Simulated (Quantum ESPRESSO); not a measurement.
# AlAs (F-43m): phonons against volume, part 2 of 9

Aim: how the vibrations of AlAs shift with volume, and the expansion that follows.

What experiment has found for this phase:
- heat capacity C_P per formula unit 45.8 J/mol/K and bulk modulus 77 GPa near room temperature (given in “High-Throughput Prediction of Finite-Temperature Properties using the Quasi-Harmonic Approximation”, 2016, arXiv:1603.06924)

Quantum ESPRESSO 7.5; DFT LDA, scalar-relativistic, plane waves, GBRV ultrasoft pseudopotentials.

So far. Step 2 (A first coarse run): The start is under -0.93 GPa at this level and looks like an insulator or semiconductor on this mesh.

**3. Finding the static equilibrium**

Phonons are second derivatives about a minimum, so cell and atoms are relaxed first, inside the symmetry of the start.

The input, relax.in:

```
&control
   calculation = 'vc-relax'
   prefix = 'x'
   outdir = './tmp'
   pseudo_dir = './pseudo'
   tprnfor = .true.
   tstress = .true.
   forc_conv_thr = 2.0d-05
   etot_conv_thr = 1.0d-07
   nstep = 40
/
&system
   ibrav = 0
   nat = 2
   ntyp = 2
   ecutwfc = 30.0
   ecutrho = 180.0
   occupations = 'fixed'
   nbnd = 6
/
&electrons
   conv_thr = 1.0d-11
   mixing_beta = 0.7
   electron_maxstep = 100
/
&ions
/
&cell
   press_conv_thr = 0.1
/
ATOMIC_SPECIES
 Al     26.9815  Al.upf
 As     74.9216  As.upf
CELL_PARAMETERS angstrom
     0.000000000    2.830400000    2.830400000
     2.830400000    0.000000000    2.830400000
     2.830400000    2.830400000    0.000000000
ATOMIC_POSITIONS crystal
 Al     0.000000000   0.000000000   0.000000000
 As     0.250000000   0.250000000   0.250000000
K_POINTS automatic
 8 8 8 0 0 0
```

The run is started by

```console
$ OMP_NUM_THREADS=1 mpirun -n 8 pw.x -nk 8 -in relax.in > relax.out
```

The log of the run:

```text
[banner, memory and clock lines left out]
Program PWSCF v.7.5

     Message from routine setup:
     using ibrav=0 with symmetry is DISCOURAGED, use correct ibrav instead

     G-vector sticks info

     bravais-lattice index     =            0
     lattice parameter (alat)  =       7.5642  a.u.
     unit-cell volume          =     306.0343 (a.u.)^3
     number of atoms/cell      =            2
     number of atomic types    =            2
     number of electrons       =         8.00
     number of Kohn-Sham states=            6
     kinetic-energy cutoff     =      30.0000  Ry
     charge density cutoff     =     180.0000  Ry
     scf convergence threshold =      1.0E-11
     mixing beta               =       0.7000
     number of iterations used =            8  plain     mixing
     energy convergence thresh.=      1.0E-07
     force convergence thresh. =      2.0E-05
     press convergence thresh. =      1.0E-01
     Exchange-correlation= SLA  PZ   NOGX NOGC
                           (   1   1   0   0   0   0   0)
     nstep                     =           40

     celldm(1)=   7.564177  celldm(2)=   0.000000  celldm(3)=   0.000000
     celldm(4)=   0.000000  celldm(5)=   0.000000  celldm(6)=   0.000000

     crystal axes: (cart. coord. in units of alat)
               a(1) = (   0.000000   0.707107   0.707107 )
               a(2) = (   0.707107   0.000000   0.707107 )
               a(3) = (   0.707107   0.707107   0.000000 )

     reciprocal axes: (cart. coord. in units 2 pi/alat)
               b(1) = ( -0.707107  0.707107  0.707107 )
               b(2) = (  0.707107 -0.707107  0.707107 )
               b(3) = (  0.707107  0.707107 -0.707107 )

     PseudoPot. # 1 for Al read from file:
     ./pseudo/Al.upf
     Pseudo is Ultrasoft + core correction, Zval =  3.0
     Using radial grid of  893 points,  3 beta functions with:
                l(1) =   0
                l(2) =   1
                l(3) =   2
     Q(r) pseudized with  8 coefficients,  rinner =    0.900   0.900   0.900
                                                       0.900   0.900

     PseudoPot. # 2 for As read from file:
     ./pseudo/As.upf
     Pseudo is Ultrasoft + core correction, Zval =  5.0
     Using radial grid of  875 points,  6 beta functions with:
                l(1) =   0
                l(2) =   0
                l(3) =   1
                l(4) =   1
                l(5) =   2
                l(6) =   2
     Q(r) pseudized with  8 coefficients,  rinner =    1.300   1.300   1.300
                                                       1.300   1.300

     atomic species   valence    mass     pseudopotential
     Al                3.00    26.98150     Al( 1.00)
     As                5.00    74.92160     As( 1.00)

     24 Sym. Ops. (no inversion) found

   Cartesian axes

     site n.     atom                  positions (alat units)
         1        Al     tau(   1) = (   0.0000000   0.0000000   0.0000000  )
         2        As     tau(   2) = (   0.3535534   0.3535534   0.3535534  )

     number of k points=    29
                       cart. coord. in units 2pi/alat
        k(    1) = (   0.0000000   0.0000000   0.0000000), wk =   0.0039062
        k(    2) = (   0.0883883   0.0883883  -0.0883883), wk =   0.0312500
        k(    3) = (   0.1767767   0.1767767  -0.1767767), wk =   0.0312500
        k(    4) = (   0.2651650   0.2651650  -0.2651650), wk =   0.0312500
        k(    5) = (  -0.3535534  -0.3535534   0.3535534), wk =   0.0156250
        k(    6) = (   0.1767767   0.0000000   0.0000000), wk =   0.0234375
        k(    7) = (   0.2651650   0.0883883  -0.0883883), wk =   0.0937500
        k(    8) = (   0.3535534   0.1767767  -0.1767767), wk =   0.0937500
        k(    9) = (  -0.2651650  -0.4419417   0.4419417), wk =   0.0937500
        k(   10) = (  -0.1767767  -0.3535534   0.3535534), wk =   0.0937500
        k(   11) = (  -0.0883883  -0.2651650   0.2651650), wk =   0.0937500
        k(   12) = (   0.0000000  -0.1767767   0.1767767), wk =   0.0468750
        k(   13) = (   0.3535534   0.0000000   0.0000000), wk =   0.0234375
        k(   14) = (   0.4419417   0.0883883  -0.0883883), wk =   0.0937500
        k(   15) = (  -0.1767767  -0.5303301   0.5303301), wk =   0.0937500
        k(   16) = (  -0.0883883  -0.4419417   0.4419417), wk =   0.0937500
[...]
Dense  grid:    12387 G-vectors     FFT dimensions: (  36,  36,  36)

     Smooth grid:     6855 G-vectors     FFT dimensions: (  27,  27,  27)

     Initial potential from superposition of free atoms

     starting charge       7.9976, renormalised to       8.0000
     Starting wfcs are    8 randomized atomic wfcs

     per-process dynamical memory:    17.4 Mb

     Self-consistent Calculation

     iteration #  1     ecut=    30.00 Ry     beta= 0.70
     Davidson diagonalization with overlap
     ethr =  1.00E-02,  avg # of iterations =  2.9

     Threshold (ethr) on eigenvalues was too large:
     Diagonalizing with lowered threshold

     Davidson diagonalization with overlap
     ethr =  8.37E-04,  avg # of iterations =  1.0

     total energy              =     -46.50416111 Ry
     estimated scf accuracy    <       0.06791278 Ry

     iteration #  2     ecut=    30.00 Ry     beta= 0.70
     Davidson diagonalization with overlap
     ethr =  8.49E-04,  avg # of iterations =  2.0

     total energy              =     -46.51623661 Ry
     estimated scf accuracy    <       0.00877534 Ry

     iteration #  3     ecut=    30.00 Ry     beta= 0.70
     Davidson diagonalization with overlap
     ethr =  1.10E-04,  avg # of iterations =  2.4

     total energy              =     -46.51788962 Ry
     estimated scf accuracy    <       0.00029491 Ry

     iteration #  4     ecut=    30.00 Ry     beta= 0.70
     Davidson diagonalization with overlap
     ethr =  3.69E-06,  avg # of iterations =  5.2

     total energy              =     -46.51790322 Ry
     estimated scf accuracy    <       0.00001535 Ry

     iteration #  5     ecut=    30.00 Ry     beta= 0.70
     Davidson diagonalization with overlap
     ethr =  1.92E-07,  avg # of iterations =  4.7

     total energy              =     -46.51791184 Ry
     estimated scf accuracy    <       0.00000075 Ry

     iteration #  6     ecut=    30.00 Ry     beta= 0.70
     Davidson diagonalization with overlap
     ethr =  9.35E-09,  avg # of iterations =  3.9

     total energy              =     -46.51791245 Ry
     estimated scf accuracy    <       0.00000001 Ry

     iteration #  7     ecut=    30.00 Ry     beta= 0.70
     Davidson diagonalization with overlap
     ethr =  1.81E-10,  avg # of iterations =  4.1

[...]
a(3) = (   0.704080   0.704080   0.000000 )

     reciprocal axes: (cart. coord. in units 2 pi/alat)
               b(1) = ( -0.710146  0.710146  0.710146 )
               b(2) = (  0.710146 -0.710146  0.710146 )
               b(3) = (  0.710146  0.710146 -0.710146 )

     PseudoPot. # 1 for Al read from file:
     ./pseudo/Al.upf
     Pseudo is Ultrasoft + core correction, Zval =  3.0
     Using radial grid of  893 points,  3 beta functions with:
                l(1) =   0
                l(2) =   1
                l(3) =   2
     Q(r) pseudized with  8 coefficients,  rinner =    0.900   0.900   0.900
                                                       0.900   0.900

     PseudoPot. # 2 for As read from file:
     ./pseudo/As.upf
     Pseudo is Ultrasoft + core correction, Zval =  5.0
     Using radial grid of  875 points,  6 beta functions with:
                l(1) =   0
                l(2) =   0
                l(3) =   1
                l(4) =   1
                l(5) =   2
                l(6) =   2
     Q(r) pseudized with  8 coefficients,  rinner =    1.300   1.300   1.300
                                                       1.300   1.300

     atomic species   valence    mass     pseudopotential
     Al                3.00    26.98150     Al( 1.00)
     As                5.00    74.92160     As( 1.00)

     24 Sym. Ops. (no inversion) found

   Cartesian axes

     site n.     atom                  positions (alat units)
         1        Al     tau(   1) = (  -0.0000000   0.0000000   0.0000000  )
         2        As     tau(   2) = (   0.3520401   0.3520401   0.3520401  )

     number of k points=    29
                       cart. coord. in units 2pi/alat
[...]
k(   22) = (   0.3550732   0.1775366   0.0000000), wk =   0.0937500
        k(   23) = (  -0.2663049  -0.4438415   0.6213781), wk =   0.1875000
        k(   24) = (  -0.1775366  -0.3550732   0.5326098), wk =   0.0937500
        k(   25) = (  -0.1775366  -0.5326098   0.7101464), wk =   0.0937500
        k(   26) = (  -0.0887683  -0.4438415   0.6213781), wk =   0.1875000
        k(   27) = (  -0.0000000  -0.3550732   0.5326098), wk =   0.0937500
        k(   28) = (  -0.7101464   0.1775366   0.0000000), wk =   0.0468750
        k(   29) = (  -0.7101464   0.3550732  -0.0000000), wk =   0.0234375

     Dense  grid:    12339 G-vectors     FFT dimensions: (  36,  36,  36)

     Smooth grid:     6735 G-vectors     FFT dimensions: (  27,  27,  27)

     Initial potential from superposition of free atoms

     starting charge       7.9976, renormalised to       8.0000
     Starting wfcs are    8 randomized atomic wfcs

     per-process dynamical memory:    23.6 Mb

     Self-consistent Calculation

[...]
total energy              =     -46.51802869 Ry
[...]
iteration #  5     ecut=    30.00 Ry     beta= 0.70
     Davidson diagonalization with overlap
     ethr =  1.23E-07,  avg # of iterations =  3.2

     total energy              =     -46.51803324 Ry
     estimated scf accuracy    <       0.00000043 Ry

     iteration #  6     ecut=    30.00 Ry     beta= 0.70
     Davidson diagonalization with overlap
     ethr =  5.42E-09,  avg # of iterations =  4.4

     total energy              =     -46.51803368 Ry
     estimated scf accuracy    <       0.00000003 Ry

     iteration #  7     ecut=    30.00 Ry     beta= 0.70
     Davidson diagonalization with overlap
     ethr =  3.85E-10,  avg # of iterations =  3.8

     total energy              =     -46.51803369 Ry
     estimated scf accuracy    <          2.9E-09 Ry

     iteration #  8     ecut=    30.00 Ry     beta= 0.70
     Davidson diagonalization with overlap
     ethr =  3.63E-11,  avg # of iterations =  3.0

     total energy              =     -46.51803370 Ry
     estimated scf accuracy    <          1.9E-09 Ry

     iteration #  9     ecut=    30.00 Ry     beta= 0.70
     Davidson diagonalization with overlap
     ethr =  2.33E-11,  avg # of iterations =  2.0

     total energy              =     -46.51803370 Ry
     estimated scf accuracy    <          8.1E-12 Ry

     iteration # 10     ecut=    30.00 Ry     beta= 0.70
     Davidson diagonalization with overlap
     ethr =  1.02E-13,  avg # of iterations =  6.3

     total energy              =     -46.51803370 Ry
     estimated scf accuracy    <          1.8E-13 Ry

     iteration # 11     ecut=    30.00 Ry     beta= 0.70
     Davidson diagonalization with overlap
     ethr =  1.00E-13,  avg # of iterations =  1.0

     total energy              =     -46.51803370 Ry
     estimated scf accuracy    <          3.0E-13 Ry

     iteration # 12     ecut=    30.00 Ry     beta= 0.70
     Davidson diagonalization with overlap
     ethr =  1.00E-13,  avg # of iterations =  1.0

     End of self-consistent calculation

          k = 0.0000 0.0000 0.0000 (   869 PWs)   bands (ev):

[...]
k = 0.1775 0.1775-0.1775 (   851 PWs)   bands (ev):

[...]
k = 0.2663 0.2663-0.2663 (   844 PWs)   bands (ev):

[...]
k = 0.1775 0.0000-0.0000 (   861 PWs)   bands (ev):

[...]
k = 0.2663 0.0888-0.0888 (   850 PWs)   bands (ev):

[...]
k = 0.3551 0.1775-0.1775 (   833 PWs)   bands (ev):

[...]
k = 0.3551 0.0000-0.0000 (   833 PWs)   bands (ev):

[...]
k = 0.4438 0.0888-0.0888 (   837 PWs)   bands (ev):

[...]
k =-0.0000-0.3551 0.3551 (   837 PWs)   bands (ev):

[...]
k = 0.5326 0.0000-0.0000 (   838 PWs)   bands (ev):

[...]
k =-0.0888-0.6214 0.6214 (   831 PWs)   bands (ev):

[...]
k = 0.0000-0.5326 0.5326 (   834 PWs)   bands (ev):

[...]
k =-0.7101-0.0000 0.0000 (   846 PWs)   bands (ev):

[...]
k = 0.3551 0.1775 0.0000 (   840 PWs)   bands (ev):

[...]
k =-0.2663-0.4438 0.6214 (   837 PWs)   bands (ev):

[...]
k =-0.1775-0.3551 0.5326 (   838 PWs)   bands (ev):

[...]
k =-0.1775-0.5326 0.7101 (   836 PWs)   bands (ev):

    -5.6135  -0.1433   2.1281   2.6573   7.4690   8.3835

          k =-0.0888-0.4438 0.6214 (   838 PWs)   bands (ev):

    -5.3329  -0.4372   1.4593   2.4880   7.8825   9.8058

          k =-0.0000-0.3551 0.5326 (   832 PWs)   bands (ev):

    -5.4325  -0.3164   1.3105   2.8129   8.3480   9.9729

          k =-0.7101 0.1775 0.0000 (   834 PWs)   bands (ev):

    -5.2400  -0.6136   1.9880   2.1414   7.1533   8.0648

          k =-0.7101 0.3551-0.0000 (   848 PWs)   bands (ev):

    -5.2229  -0.4132   1.4875   1.8438   9.0163  10.3568

     highest occupied, lowest unoccupied level (ev):     4.7520    6.0616

!    total energy              =     -46.51803370 Ry
     estimated scf accuracy    <          8.5E-14 Ry

     The total energy is the sum of the following terms:
     one-electron contribution =       4.14314867 Ry
     hartree contribution      =       1.62415226 Ry
     xc contribution           =     -35.39173851 Ry
     ewald contribution        =     -16.89359611 Ry

     convergence has been achieved in  12 iterations

     Forces acting on atoms (cartesian axes, Ry/au):

     atom    1 type  1   force =    -0.00000000    0.00000000    0.00000000
     atom    2 type  2   force =     0.00000000    0.00000000    0.00000000

     Total force =     0.000000     Total SCF correction =     0.000000

     Computing stress (Cartesian axis) and pressure

          total   stress  (Ry/bohr**3)                   (kbar)     P=        0.03
   0.00000018   0.00000000   0.00000000            0.03        0.00        0.00
  -0.00000000   0.00000018  -0.00000000           -0.00        0.03       -0.00
   0.00000000  -0.00000000   0.00000018            0.00       -0.00        0.03

     XML data file, charge density, pseudopotentials, collected wavefunctions
```

Run time: 4.6 s. Hardware: 8 MPI ranks of Arm Neoverse V1, shared host; 36 s of CPU time.

The steps of the relaxation:

| step | energy less that of the first step (eV) | largest force (eV/Å) | volume (Å³) |
| --- | --- | --- | --- |
| 1 | 0.0000 | 0.0000 | 45.35 |
| 2 | -0.0010 | 0.0000 | 45.13 |
| 3 | -0.0017 | 0.0000 | 44.81 |
| 4 | -0.0017 | 0.0000 | 44.77 |
| 5 | -0.0017 | 0.0000 | 44.77 |
| 6 | -0.0016 | 0.0000 | 44.77 |

| conventional cell, symmetrised | before | after | change |
| --- | --- | --- | --- |
| a (Å) | 5.661 | 5.637 | -0.4 % |
| b (Å) | 5.661 | 5.637 | -0.4 % |
| c (Å) | 5.661 | 5.637 | -0.4 % |
| volume (Å³/atom) | 22.67 | 22.38 | -1.3 % |

Final coordinates:

```cif
data_structure
_symmetry_space_group_name_H-M 'P 1'
_symmetry_Int_Tables_number 1
_cell_length_a 3.9857
_cell_length_b 3.9857
_cell_length_c 3.9857
_cell_angle_alpha 60.000
_cell_angle_beta 60.000
_cell_angle_gamma 60.000
_cell_volume 44.77
loop_
_atom_site_label
_atom_site_type_symbol
_atom_site_fract_x
_atom_site_fract_y
_atom_site_fract_z
_atom_site_occupancy
Al1 Al 0.00000 0.00000 0.00000 1
As2 As 0.25000 0.25000 0.25000 1
```

This step gave:

| Quantity | Value |
| --- | --- |
| volume per atom | 22.38 Å³ |
| pressure | 0.003000 GPa |
| gap on the k-mesh | 1.310 eV |

After the last step pw.x solved the final cell once more on a basis chosen for it, which moves the energy without moving the atoms.

[end of part 2 of 9]

[Logs are printed without paths, hosts, clocks, repeated set-up lines and the standing remarks that a program may print on its own settings, such as how far it seeks lower states.]

[Hosts, paths, dates, database ids (printed as entryN), source tags and the programs' standing remarks are cut or masked in the printed files.]

[A step with changed settings may run another functional than the one named; its input shows which.]

[Of the runs on displaced cells, only some may be shown.]
